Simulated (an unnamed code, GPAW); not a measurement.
GaN (P6_3mc):

```
Ga N
1.0
     3.18000    0.00000    0.00000
    -1.59000    2.75396    0.00000
     0.00000    0.00000    5.16600
Ga N
2 2
Direct
  0.66667 0.33333 0.50000
  0.33333 0.66667 0.00000
  0.66667 0.33333 0.87500
  0.33333 0.66667 0.37500
```

Question: How large are the leading components of χ(2) far below the gap, by density functional theory with LDA and PBE, without spin-orbit coupling?

Answer: By program:

```json
{"component": "xxz", "GPAW, LDA, without local fields, mesh 10×10×6 (pm/V)": "10.4", "unnamed code, PBE, with local fields (pm/V)": "3.9"}
{"component": "yyz", "GPAW, LDA, without local fields, mesh 10×10×6 (pm/V)": "-", "unnamed code, PBE, with local fields (pm/V)": "3.9"}
{"component": "zxx", "GPAW, LDA, without local fields, mesh 10×10×6 (pm/V)": "7.7", "unnamed code, PBE, with local fields (pm/V)": "-"}
{"component": "zzz", "GPAW, LDA, without local fields, mesh 10×10×6 (pm/V)": "15.1", "unnamed code, PBE, with local fields (pm/V)": "6.5"}
```

Sizes are given without sign; a dash marks a component that a run didn't give. The space group P6_3mc has no centre of inversion. The columns differ in physics, since local fields as a rule lower χ(2), and sums over mesh points converge slowly, so differences of tens of per cent are common.

Wall times in the study that this comes from, which may hold more runs than are used here (GaN, 4 atoms), on shared hosts:

| program | run | level | k-mesh | cutoff | hardware | wall time |
| --- | --- | --- | --- | --- | --- | --- |
| unnamed code | SCF and bands | PBE | 8×8×5 | 420 eV | 4 threads of Intel Xeon Platinum 8488C (Sapphire Rapids) | 1.2 s |
| unnamed code | dielectric response | PBE | 8×8×5 | 420 eV | 4 threads of Intel Xeon Platinum 8488C (Sapphire Rapids) | 3.4 min |

Each time is that of one step. Some steps read the files of earlier runs, which need not all be listed here.

[Logs are printed without paths, hosts, clocks, repeated set-up lines and the standing remarks that a program may print on its own settings, such as how far it seeks lower states.]
